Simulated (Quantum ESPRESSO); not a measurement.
# GaP (F-43m): modes at Γ and the response to a field, part 2 of 2

Aim: the zone-centre modes of GaP (F-43m).

Quantum ESPRESSO 7.5; DFT LDA, scalar-relativistic, plane waves, JTH PAW pseudopotentials.

So far, gap on the k-mesh (eV): step 2 (a first look) 1.49; step 3 (relaxing the cell and atoms) 1.43. The relaxed cell has a = 5.391 Å (conventional setting).

## 5. Linear response at Γ

At q = 0 one unit cell holds all displacements; symmetry groups them into irreducible representations that are solved one by one. The response to a field gives ε∞ and the Born charges, which polar modes need.

Contents of ph.in:

```
phonons
&INPUTPH
  prefix = 'x'
  outdir = './tmp'
  fildyn = 'g.dyn'
  tr2_ph = 1.0d-18
  epsil  = .true.
/
0.000000000000 0.000000000000 0.000000000000
```

The run is started by

```bash
$ OMP_NUM_THREADS=1 mpirun -n 4 ph.x -nk 4 -in ph.in > ph.out
```

The program printed:

```text
[banners, grids, parts of the stress and lines that vanish by symmetry left out]
[banner, memory and clock lines left out]
Program PHONON v.7.5

     ./tmp/x.save/

     file Ga.upf: wavefunction(s)  0S 4P 0P 3D 0D renormalized
     file P.upf: wavefunction(s)  0S 0P renormalized

     IMPORTANT: XC functional enforced from input :
     Exchange-correlation= PW
                           (   1   4   0   0   0   0   0)
     Any further DFT definition will be discarded
     Please, verify this is what you really want

     G-vector sticks info

     negative rho (up, down):  7.699E-04 0.000E+00
     Reading collected, re-writing distributed wavefunctions in ./tmp/

     Number and degeneracy of irreps per q-point
       N         xq(1)         xq(2)         xq(3)   N irreps
       1   0.000000000   0.000000000   0.000000000       2
        3   3

     Calculation of q =    0.0000000   0.0000000   0.0000000

     phonons

     bravais-lattice index     =            0
     lattice parameter (alat)  =       7.2031  a.u.
     unit-cell volume          =     264.2675 (a.u.)^3
     number of atoms/cell      =            2
     number of atomic types    =            2
     kinetic-energy cut-off    =      60.0000  Ry
     charge density cut-off    =     480.0000  Ry
     convergence threshold     =      1.0E-18
     beta                      =       0.7000
     number of iterations used =            4
     Exchange-correlation= PW
                           (   1   4   0   0   0   0   0)

     celldm(1)=    7.20310  celldm(2)=    0.00000  celldm(3)=    0.00000
     celldm(4)=    0.00000  celldm(5)=    0.00000  celldm(6)=    0.00000

     crystal axes: (cart. coord. in units of alat)
               a(1) = ( -0.7071  0.0000  0.7071 )
               a(2) = (  0.0000  0.7071  0.7071 )
               a(3) = ( -0.7071  0.7071  0.0000 )

     reciprocal axes: (cart. coord. in units 2 pi/alat)
               b(1) = ( -0.7071 -0.7071  0.7071 )
               b(2) = (  0.7071  0.7071  0.7071 )
               b(3) = ( -0.7071  0.7071 -0.7071 )

     Atoms inside the unit cell:

     Cartesian axes

     site n.  atom      mass           positions (alat units)
        1  Ga     69.7230   tau(    1) = (    0.00000    0.00000    0.00000  )
        2  P      30.9738   tau(    2) = (   -0.35355    0.35355    0.35355  )

     Computing dynamical matrix for
                    q = (   0.0000000   0.0000000   0.0000000 )

     25 Sym.Ops. (with q -> -q+G )

     G cutoff =  630.8420  (  47183 G-vectors)     FFT grid: ( 54, 54, 54)
     G cutoff =  315.4210  (  16529 G-vectors)  smooth grid: ( 36, 36, 36)
     number of k points=    29
                       cart. coord. in units 2pi/alat
        k(    1) = (   0.0000000   0.0000000   0.0000000), wk =   0.0039062
        k(    2) = (  -0.0883883   0.0883883  -0.0883883), wk =   0.0312500
        k(    3) = (  -0.1767767   0.1767767  -0.1767767), wk =   0.0312500
        [... further k-points left out ...]

     PseudoPot. # 1 for Ga read from file:
     ./pseudo/Ga.upf
     Pseudo is Projector augmented-wave + core cor, Zval = 13.0
     Shape of augmentation charge: BESSEL
     Using radial grid of 1052 points,  6 beta functions with:
                l(1) =   0
                l(2) =   0
                l(3) =   1
                l(4) =   1
                l(5) =   2
                l(6) =   2
     Q(r) pseudized with 0 coefficients

     PseudoPot. # 2 for P  read from file:
     ./pseudo/P.upf
     Pseudo is Projector augmented-wave + core cor, Zval =  5.0
     Shape of augmentation charge: SINC**2
     Using radial grid of  994 points,  4 beta functions with:
                l(1) =   0
                l(2) =   0
                l(3) =   1
                l(4) =   1
     Q(r) pseudized with 0 coefficients

     Mode symmetry, T_d (-43m)  point group:

     Electric field:
     Dielectric constant
     Born effective charges as d Force / d E

     Atomic displacements:
     There are    2 irreducible representations

     Representation     1      3 modes -  To be done

     Representation     2      3 modes -  To be done

     Alpha used in Ewald sum =   2.8000

     negative rho (up, down):  7.699E-04 0.000E+00

     Electric Fields Calculation

      iter #   1   av.it.:   6.5
      thresh= 1.000E-02 alpha_mix =  0.700 |ddv_scf|^2 =  9.641E-08

      iter #   2   av.it.:  13.7
      thresh= 3.105E-05 alpha_mix =  0.700 |ddv_scf|^2 =  6.968E-09

      iter #   3   av.it.:  13.0
      thresh= 8.347E-06 alpha_mix =  0.700 |ddv_scf|^2 =  6.726E-11

      iter #   4   av.it.:  13.8
      thresh= 8.201E-07 alpha_mix =  0.700 |ddv_scf|^2 =  6.848E-13

      iter #   5   av.it.:  13.4
      thresh= 8.275E-08 alpha_mix =  0.700 |ddv_scf|^2 =  2.984E-14

      iter #   6   av.it.:  13.4
      thresh= 1.727E-08 alpha_mix =  0.700 |ddv_scf|^2 =  8.220E-17

      iter #   7   av.it.:  13.9
      thresh= 9.066E-10 alpha_mix =  0.700 |ddv_scf|^2 =  4.058E-18

      iter #   8   av.it.:  14.2
      thresh= 2.015E-10 alpha_mix =  0.700 |ddv_scf|^2 =  2.554E-20

     End of electric fields calculation

          Dielectric constant in cartesian axis

          (      11.563023229      -0.000000000      -0.000000000 )
          (      -0.000000000      11.563023229      -0.000000000 )
          (       0.000000000       0.000000000      11.563023229 )

          Effective charges (d Force / dE) in cartesian axis without acoustic sum rule applied (asr)

           atom    1  Ga    Mean Z*:        2.05448
      Ex  (        2.05448        0.00000        0.00000 )
      Ey  (        0.00000        2.05448       -0.00000 )
      Ez  (        0.00000       -0.00000        2.05448 )
           atom    2  P     Mean Z*:       -2.17774
      Ex  (       -2.17774        0.00000       -0.00000 )
      Ey  (        0.00000       -2.17774       -0.00000 )
      Ez  (        0.00000       -0.00000       -2.17774 )

          Effective charges Sum: Mean:       -0.12326
             -0.12326        0.00000        0.00000
              0.00000       -0.12326       -0.00000
             -0.00000       -0.00000       -0.12326

          Effective charges (d Force / dE) in cartesian axis with asr applied:
           atom    1  Ga    Mean Z*:        2.11611
      E*x (        2.11611        0.00000        0.00000 )
      E*y (        0.00000        2.11611        0.00000 )
      E*z (        0.00000        0.00000        2.11611 )
           atom    2  P     Mean Z*:       -2.11611
      E*x (       -2.11611       -0.00000       -0.00000 )
      E*y (       -0.00000       -2.11611       -0.00000 )
      E*z (       -0.00000       -0.00000       -2.11611 )

     Representation #   1 modes #   1   2   3

     Self-consistent Calculation

      iter #   1   av.it.:   5.1
      thresh= 1.000E-02 alpha_mix =  0.700 |ddv_scf|^2 =  2.425E-08

      iter #   2   av.it.:  13.9
      thresh= 1.557E-05 alpha_mix =  0.700 |ddv_scf|^2 =  1.618E-09

      iter #   3   av.it.:  13.5
      thresh= 4.023E-06 alpha_mix =  0.700 |ddv_scf|^2 =  1.817E-11

      iter #   4   av.it.:  13.6
      thresh= 4.262E-07 alpha_mix =  0.700 |ddv_scf|^2 =  1.068E-13

      iter #   5   av.it.:  14.0
      thresh= 3.268E-08 alpha_mix =  0.700 |ddv_scf|^2 =  3.960E-15

      iter #   6   av.it.:  14.1
      thresh= 6.293E-09 alpha_mix =  0.700 |ddv_scf|^2 =  1.693E-17

[...]
End of self-consistent calculation

     Convergence has been achieved

     Representation #   2 modes #   4   5   6

     Self-consistent Calculation

[...]
iter #   2   av.it.:  13.6
      thresh= 1.059E-04 alpha_mix =  0.700 |ddv_scf|^2 =  1.592E-08

      iter #   3   av.it.:  13.6
      thresh= 1.262E-05 alpha_mix =  0.700 |ddv_scf|^2 =  4.016E-10

      iter #   4   av.it.:  13.6
      thresh= 2.004E-06 alpha_mix =  0.700 |ddv_scf|^2 =  8.653E-12

      iter #   5   av.it.:  14.0
      thresh= 2.942E-07 alpha_mix =  0.700 |ddv_scf|^2 =  5.394E-13

      iter #   6   av.it.:  13.1
      thresh= 7.344E-08 alpha_mix =  0.700 |ddv_scf|^2 =  4.458E-15

      iter #   7   av.it.:  13.6
      thresh= 6.676E-09 alpha_mix =  0.700 |ddv_scf|^2 =  1.148E-16

      iter #   8   av.it.:  14.0
      thresh= 1.071E-09 alpha_mix =  0.700 |ddv_scf|^2 =  6.447E-19

     End of self-consistent calculation

     Convergence has been achieved

     Number of q in the star =    1
     List of q in the star:
          1   0.000000000   0.000000000   0.000000000

          Dielectric constant in cartesian axis

          (      11.563023229      -0.000000000      -0.000000000 )
          (      -0.000000000      11.563023229      -0.000000000 )
          (       0.000000000       0.000000000      11.563023229 )

          Effective charges (d Force / dE) in cartesian axis without acoustic sum rule applied (asr)

           atom    1  Ga    Mean Z*:        2.05448
      Ex  (        2.05448        0.00000        0.00000 )
      Ey  (        0.00000        2.05448       -0.00000 )
      Ez  (        0.00000       -0.00000        2.05448 )
           atom    2  P     Mean Z*:       -2.17774
      Ex  (       -2.17774        0.00000       -0.00000 )
      Ey  (        0.00000       -2.17774       -0.00000 )
      Ez  (        0.00000       -0.00000       -2.17774 )

          Effective charges Sum: Mean:       -0.12326
             -0.12326        0.00000        0.00000
              0.00000       -0.12326       -0.00000
             -0.00000       -0.00000       -0.12326

          Effective charges (d Force / dE) in cartesian axis with asr applied:
           atom    1  Ga    Mean Z*:        2.11611
      E*x (        2.11611        0.00000        0.00000 )
      E*y (        0.00000        2.11611        0.00000 )
      E*z (        0.00000        0.00000        2.11611 )
           atom    2  P     Mean Z*:       -2.11611
      E*x (       -2.11611       -0.00000       -0.00000 )
      E*y (       -0.00000       -2.11611       -0.00000 )
      E*z (       -0.00000       -0.00000       -2.11611 )

     Diagonalizing the dynamical matrix

     q = (    0.000000000   0.000000000   0.000000000 )

 **************************************************************************
     freq (    1) =       0.039964 [THz] =       1.333063 [cm-1]
     freq (    2) =       0.039964 [THz] =       1.333063 [cm-1]
     freq (    3) =       0.039964 [THz] =       1.333063 [cm-1]
     freq (    4) =      10.940913 [THz] =     364.949576 [cm-1]
     freq (    5) =      10.940913 [THz] =     364.949576 [cm-1]
     freq (    6) =      10.940913 [THz] =     364.949576 [cm-1]
 **************************************************************************

     Mode symmetry, T_d (-43m)  point group:

     freq (   1-   3) =          1.3  [cm-1]   --> T_2  G_15 P_4   I+R
     freq (   4-   6) =        364.9  [cm-1]   --> T_2  G_15 P_4   I+R
```

The job ended after 1.8 min (4 MPI ranks of Arm Neoverse V1, shared host).

Read from the output:

```yaml
miss_of_the_charge_sum_rule: 0.1233 e
largest_acoustic_frequency_at_the_zone_centre_before_the_sum_rule: 1.33 cm⁻¹
highest_optical_zone_centre_mode_no_lo_to_term: 364.9 cm⁻¹
lowest_optical_zone_centre_mode: 364.9 cm⁻¹
mean_high_frequency_dielectric_constant: 11.56
largest_born_charge_in_size_third_of_the_trace: 2.178 e
```

Born charge (rows field, columns displacement), before the sum rule (e), principal values of the symmetric part by kind of site:

```csv
atom,atoms with these values,low,middle,high,mean
Ga1,1,2.05,2.05,2.05,2.05
P2,1,-2.18,-2.18,-2.18,-2.18
```

In full for P2:

```
-2.18  0.00  0.00
 0.00 -2.18  0.00
 0.00  0.00 -2.18
```

High-frequency dielectric tensor:

```
11.56  0.00  0.00
 0.00 11.56  0.00
 0.00  0.00 11.56
```

The acoustic modes at Γ come out as far as 1.3 cm⁻¹ from zero, where they should vanish, a small numerical error; the Born charges miss their sum rule by 0.12 e, too much: mesh or cutoff is short for the field response.

## 6. Modes with the sum rule

A rigid shift of the crystal must cost nothing, but grids and finite bases break this; the acoustic sum rule is imposed before the matrix is diagonalised again. With Born charges the intensities follow, and the static dielectric tensor.

Contents of dynmat.in:

```
&INPUT
  fildyn = 'g.dyn'
  asr    = 'simple'
  fileig = 'dynmat.eig'
  lperm  = .true.
/
```

The run is started by

```bash
$ dynmat.x -in dynmat.in > dynmat.out
```

The program printed:

```text
[banner, memory and clock lines left out]
Program DYNMAT v.7.5

     Reading Dynamical Matrix from file g.dyn
     ...Force constants read
     ...epsilon and Z* read
     A direction for q was not specified:TO-LO splitting will be absent

     Polarizability (A^3 units)
     multiply by 0.221190 for Clausius-Mossotti correction
        32.917394   -0.000000    0.000000
        -0.000000   32.917394    0.000000
        -0.000000   -0.000000   32.917394

     IR activities are in (D/A)^2/amu units

# mode   [cm-1]    [THz]      IR
    1     -0.00   -0.0000    0.0000
    2      0.00    0.0000    0.0000
    3      0.00    0.0000    0.0000
    4    364.95   10.9408    4.8171
    5    364.95   10.9408    4.8171
    6    364.95   10.9408    4.8171

Electronic dielectric permittivity tensor (relative, adimensional)
        11.563023   -0.000000    0.000000
        -0.000000   11.563023    0.000000
        -0.000000   -0.000000   11.563023

 ... with zone-center polar mode contributions
        13.532882   -0.000000    0.000000
        -0.000000   13.532882   -0.000000
         0.000000   -0.000000   13.532882
```

Elapsed: 0.44 s, on 1 thread.

Numbers from this step:

* mean static dielectric constant: 13.53

Unit eigenvectors of the mass-weighted matrix after the sum rule; no LO-TO term. The modes at Γ (shares of kinetic energy by element, %):

```csv
mode,frequency (cm⁻¹),symmetry,Ga %,P %
1,0.0,acoustic,69,31
2,0.0,acoustic,69,31
3,0.0,acoustic,69,31
4,365.0,T2,31,69
5,365.0,T2,31,69
6,365.0,T2,31,69
```

Displacements in mode 6 (365.0 cm⁻¹), the largest set to 1:
```
Ga1  0.00  0.00 -0.44
P2   0.00  0.00  1.00
```

Degenerate modes summed, no LO-TO term. Lines of the infrared spectrum (strongest = 100):

```csv
position (cm⁻¹),lines merged,label,"IR intensity, relative"
365,3,T2,100
```

Static dielectric tensor (ions relaxed, fixed cell):

```
13.53  0.00  0.00
 0.00 13.53  0.00
 0.00  0.00 13.53
```

The rule moves no optical mode by more than 0.1 cm⁻¹.

## 7. Modes along a direction of q (1 0 0)

A longitudinal polar mode sets up a macroscopic field that stiffens it; the term hangs on the direction from which q goes to zero.

Contents of dynmat.in:

```
&INPUT
  fildyn = 'g.dyn'
  asr    = 'simple'
  fileig = 'dynmat.eig'
  q(1)   = 1.0
  q(2)   = 0.0
  q(3)   = 0.0
/
```

The run is started by

```bash
$ dynmat.x -in dynmat.in > dynmat.out
```

The program printed:

```text
[banner, memory and clock lines left out]
Program DYNMAT v.7.5

     Reading Dynamical Matrix from file g.dyn
     ...Force constants read
     ...epsilon and Z* read

     Polarizability (A^3 units)
     multiply by 0.221190 for Clausius-Mossotti correction
        32.917394   -0.000000    0.000000
        -0.000000   32.917394    0.000000
        -0.000000   -0.000000   32.917394

     IR activities are in (D/A)^2/amu units

# mode   [cm-1]    [THz]      IR
    1     -0.00   -0.0000    0.0000
    2     -0.00   -0.0000    0.0000
    3      0.00    0.0000    0.0000
    4    364.95   10.9408    4.8171
    5    364.95   10.9408    4.8171
    6    394.81   11.8361    4.8171
```

Wall time 0.44 s (1 thread).

Numbers from this step:

```
highest mode moved by the LO-TO term : 394.8 cm⁻¹
```

Zone-centre frequencies as printed; negative means imaginary. Modes:

```csv
mode,frequency (cm⁻¹)
1,0
2,0
3,0
4,364.9
5,364.9
6,394.8
```

The field moves one mode, from 365 to 395 cm⁻¹; the others stay.

## 8. Summary of results

| Property | Result |
| --- | --- |
| space group after relaxation | F-43m |
| volume per atom | 19.6 Å³ |
| gap on the k-mesh | 1.43 eV |
| highest optical zone-centre mode (no LO-TO term) | 364.9 cm⁻¹ |
| highest mode moved by the LO-TO term (probably not converged in the k mesh) | 394.8 cm⁻¹ |
| mean high-frequency dielectric constant (probably not converged in the k mesh) | 11.6 |
| largest Born charge in size (third of the trace) (probably not converged in the k mesh) | 2.18 e |
| mean static dielectric constant (probably not converged in the k mesh) | 13.5 |
| imaginary optical modes at the zone centre (no q mesh in this session) | none |

In words: At the LDA level the optical modes of GaP (F-43m) at the zone centre (no LO-TO term) lie at 365 cm⁻¹. Along the directions run, the highest mode that the macroscopic field moves lies at 395 cm⁻¹. Lattice motion raises the mean dielectric constant from 11.56 to 13.53. The Born charges miss their sum rule by 0.12 e, a sign that the k mesh or the cutoff is short for the field response. ε∞, the Born charges and what follows from them are probably not converged in the k mesh. The Lyddane-Sachs-Teller relation holds: (ωLO/ωTO)² is 1.17 and ε₀/ε∞ is 1.17. These are harmonic frequencies at zero temperature: anharmonic shifts and linewidths and thermal expansion are left out.

Computed beside measured:

| quantity | measured | LDA JTH, Quantum ESPRESSO |
| --- | --- | --- |
| Raman mode, TO at Gamma (cm⁻¹) | 367.3 | 365 (-0.6 %) |
| infrared mode, TO at Gamma (cm⁻¹) | 366.3 | 365 (-0.4 %) |

Measured values from arxiv:2105.06662 (2021).

How well it matches: The Raman mode is off by -0.6 %: good agreement. The infrared mode is off by -0.4 %: good agreement. The grades are ours: good and fair within 3 and 7 % for the Raman mode and 3 and 7 % for the infrared mode. Zero-point motion and thermal expansion (measured at up to 300 K) are not in the computed Raman mode and infrared mode. Limits of convergence are named above.

[Host names and launcher messages were left out of these logs when they were recorded.]

[Logs are printed without paths, hosts, clocks, repeated set-up lines and the standing remarks that a program may print on its own settings, such as how far it seeks lower states.]

[Hosts, paths, dates, database ids (printed as entryN), source tags and the programs' standing remarks are cut or masked in the printed files.]
